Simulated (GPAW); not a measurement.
Planning a run of GPAW 26.7.0 on CuBiSeO (P4/nmm). The input:

```python
import json
import numpy as np
from gpaw.mpi import world
from gpaw import GPAW

path = [[0.000000, 0.000000, 0.000000],
    [0.000000, 0.062500, 0.000000],
    [0.000000, 0.125000, 0.000000],
    [0.000000, 0.187500, 0.000000],
    [0.000000, 0.250000, 0.000000],
    [0.000000, 0.312500, 0.000000],
    [0.000000, 0.375000, 0.000000],
    [0.000000, 0.437500, 0.000000],
    [0.000000, 0.500000, 0.000000],
    [0.062500, 0.500000, 0.000000],
    [0.125000, 0.500000, 0.000000],
    [0.187500, 0.500000, 0.000000],
    [0.250000, 0.500000, 0.000000],
    [0.312500, 0.500000, 0.000000],
    [0.375000, 0.500000, 0.000000],
    [0.437500, 0.500000, 0.000000],
    [0.500000, 0.500000, 0.000000],
    [0.437500, 0.437500, 0.000000],
    [0.375000, 0.375000, 0.000000],
    [0.312500, 0.312500, 0.000000],
    [0.250000, 0.250000, 0.000000],
    [0.187500, 0.187500, 0.000000],
    [0.125000, 0.125000, 0.000000],
    [0.062500, 0.062500, 0.000000],
    [0.000000, 0.000000, 0.000000],
    [0.000000, 0.000000, 0.062500],
    [0.000000, 0.000000, 0.125000],
    [0.000000, 0.000000, 0.187500],
    [0.000000, 0.000000, 0.250000],
    [0.000000, 0.000000, 0.312500],
    [0.000000, 0.000000, 0.375000],
    [0.000000, 0.000000, 0.437500],
    [0.000000, 0.000000, 0.500000],
    [0.000000, 0.062500, 0.500000],
    [0.000000, 0.125000, 0.500000],
    [0.000000, 0.187500, 0.500000],
    [0.000000, 0.250000, 0.500000],
    [0.000000, 0.312500, 0.500000],
    [0.000000, 0.375000, 0.500000],
    [0.000000, 0.437500, 0.500000],
    [0.000000, 0.500000, 0.500000],
    [0.062500, 0.500000, 0.500000],
    [0.125000, 0.500000, 0.500000],
    [0.187500, 0.500000, 0.500000],
    [0.250000, 0.500000, 0.500000],
    [0.312500, 0.500000, 0.500000],
    [0.375000, 0.500000, 0.500000],
    [0.437500, 0.500000, 0.500000],
    [0.500000, 0.500000, 0.500000],
    [0.437500, 0.437500, 0.500000],
    [0.375000, 0.375000, 0.500000],
    [0.312500, 0.312500, 0.500000],
    [0.250000, 0.250000, 0.500000],
    [0.187500, 0.187500, 0.500000],
    [0.125000, 0.125000, 0.500000],
    [0.062500, 0.062500, 0.500000],
    [0.000000, 0.000000, 0.500000],
    [0.000000, 0.500000, 0.000000],
    [0.000000, 0.500000, 0.062500],
    [0.000000, 0.500000, 0.125000],
    [0.000000, 0.500000, 0.187500],
    [0.000000, 0.500000, 0.250000],
    [0.000000, 0.500000, 0.312500],
    [0.000000, 0.500000, 0.375000],
    [0.000000, 0.500000, 0.437500],
    [0.000000, 0.500000, 0.500000],
    [0.500000, 0.500000, 0.000000],
    [0.500000, 0.500000, 0.062500],
    [0.500000, 0.500000, 0.125000],
    [0.500000, 0.500000, 0.187500],
    [0.500000, 0.500000, 0.250000],
    [0.500000, 0.500000, 0.312500],
    [0.500000, 0.500000, 0.375000],
    [0.500000, 0.500000, 0.437500],
    [0.500000, 0.500000, 0.500000]]
calc = GPAW('gs.gpw').fixed_density(kpts=path,
    symmetry='off',
    nbands=48,
    convergence={'bands': 44},
    txt='bands.txt')
res = {}
kpts = calc.get_ibz_k_points()
res['kpts'] = kpts
res['eigenvalues'] = [calc.get_eigenvalues(kpt=k) for k in range(len(kpts))]
res['n_electrons'] = calc.get_number_of_electrons()

if world.rank == 0:
    with open('result.json', 'w') as f:
        json.dump(res, f, default=lambda x: x.tolist())
```

```sh
mpirun -n 4 gpaw python run.py
```

How long will it take on 4 MPI ranks of Intel Xeon Platinum 8488C (Sapphire Rapids), shared host, and how much memory?

It took 68 s; on shared hardware allow 34 s to 2.3 min. Peak host memory was 1.4 GiB.

[Paths, hosts, dates, memory and timing lines, banners, echoed tables and standing remarks are left out of the program output.]

[Logs are printed without paths, hosts, clocks, repeated set-up lines and the standing remarks that a program may print on its own settings, such as how far it seeks lower states.]

[Runs of the session that timed out or met a known fault of the program may be left out.]

[Hosts, paths, dates, database ids (printed as entryN), source tags and the programs' standing remarks are cut or masked in the printed files.]
